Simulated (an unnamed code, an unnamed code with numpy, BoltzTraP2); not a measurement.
# AlGaP2: Seebeck coefficient, 600 K against p-type doping, fitted and tested on a withheld row

System: AlGaP2, 1 Al, 1 Ga and 2 P in the cell, space group P-4m2. Cell as run: a = 3.859, b = 3.859, c = 5.452 Å, angles 90.0, 90.0, 90.0°, 4 atoms. From the study “Carriers in AlGaP2”.

Method: DFT PBEsol, scalar-relativistic, plane waves, PAW (unnamed code). Settings shared by all rows: cutoff 420 eV. A second conduction valley lies only 0.021 eV higher, about kT at 300 K or less and within the error of the functional, so it shares the electrons and the place of the minimum is not settled. At 300 K and 1e18 cm⁻³ the holes give a Lorenz number of 2.23e-8 V²/K², against 1.86e-8 for one parabolic band: non-parabolic or further bands raise it, and so does an edge that the interpolation resolves poorly, so the value is rough. The order of the valleys is fragile: by their volume potentials in PBEsol the Γ–Z at 0.20 valley drops below the M valley at a volume change of about +2.8 %. Semilocal functionals usually give gaps that are too small, and light masses that are too light along with them.

Boltzmann transport in rigid bands with a constant relaxation time, without phonon drag. Mean of the diagonal.

Computed values, one withheld:

```csv
p-type doping (cm⁻³),"Seebeck coefficient, 600 K (μV/K)"
1.000e17,863.3
1.000e18,?
3.000e18,570.4
1.000e19,467.0
3.000e19,373.3
1.000e20,272.7
3.000e20,184.7
1.000e21,100.6
```

Q: What Seebeck coefficient, 600 K should the row at p-type doping = 1.000e18 cm⁻³ hold? Fit a suitable law to the other rows.

**Law.** For a non-degenerate semiconductor the Seebeck coefficient moves by (k/e) ln 10 = 198 μV/K for each decade of carriers, a straight line in log10 n. Only rows with |S| over 200 μV/K (a picked bound, near the onset of degeneracy) and past any maximum of |S| are used. In symbols, S = c0 + c1 log10 n, with Seebeck coefficient, 600 K in μV/K.

**Fit.** Least squares on 5 rows: the means are 18.7908 for log10 n and 509.34 for the value; the sums about the means are Sxx = 5.28223 and Sxy = -1041.39. So c1 = Sxy/Sxx = -197.149 and c0 = 509.34 − c1 × 18.7908 = 4213.92.

```csv
p-type doping (cm⁻³),log10 n,computed,fit,computed − fit
1.000e17,17,863.3,862.39,0.91
3.000e18,18.477,570.4,571.20,-0.80
1.000e19,19,467.0,468.09,-1.09
3.000e19,19.477,373.3,374.05,-0.75
1.000e20,20,272.7,270.94,1.76
```

The slope is -197 μV/K a decade, 99 % of the non-degenerate 198.

**Prediction.** At p-type doping = 1.000e18 cm⁻³, log10 n = 18, so the law predicts 665.24 μV/K. The computed value is 664.9 μV/K, 0.34 below the prediction (0.1 % of it). The row lies between fitted rows, so this is an interpolation. The miss is smaller than the rms residual of the fit, 1.12.

Wall times in the study that this comes from, which may hold more runs than are used here (unnamed code, PBEsol, AlGaP2, 4 atoms, cutoff 420 eV), all on 2 threads of Intel Xeon Platinum 8581C at 2.30GHz (Emerald Rapids), shared host:

| run | k-mesh | dense mesh | runs | wall time |
| --- | --- | --- | --- | --- |
| SCF | 6×6×4 | – | 1 | 1.6 s |
| cell relaxation | 8×8×6 | – | 3 | 5.5 to 14 s each |
| SCF | 8×8×6 | – | 1 | 2.5 s |
| SCF, dense-mesh levels and bands, from a saved state | 8×8×6 | 16×16×12 | 1 | 13 s |
| SCF and states at listed k-points, from a saved state | 8×8×6 | – | 3 | 3.8 to 9.9 s each |

[Launcher and loader lines and one remark on files are left out of these logs.]

[Logs are printed without paths, hosts, clocks, repeated set-up lines and the standing remarks that a program may print on its own settings, such as how far it seeks lower states.]

[Hosts, paths, dates, database ids (printed as entryN), source tags and the programs' standing remarks are cut or masked in the printed files.]
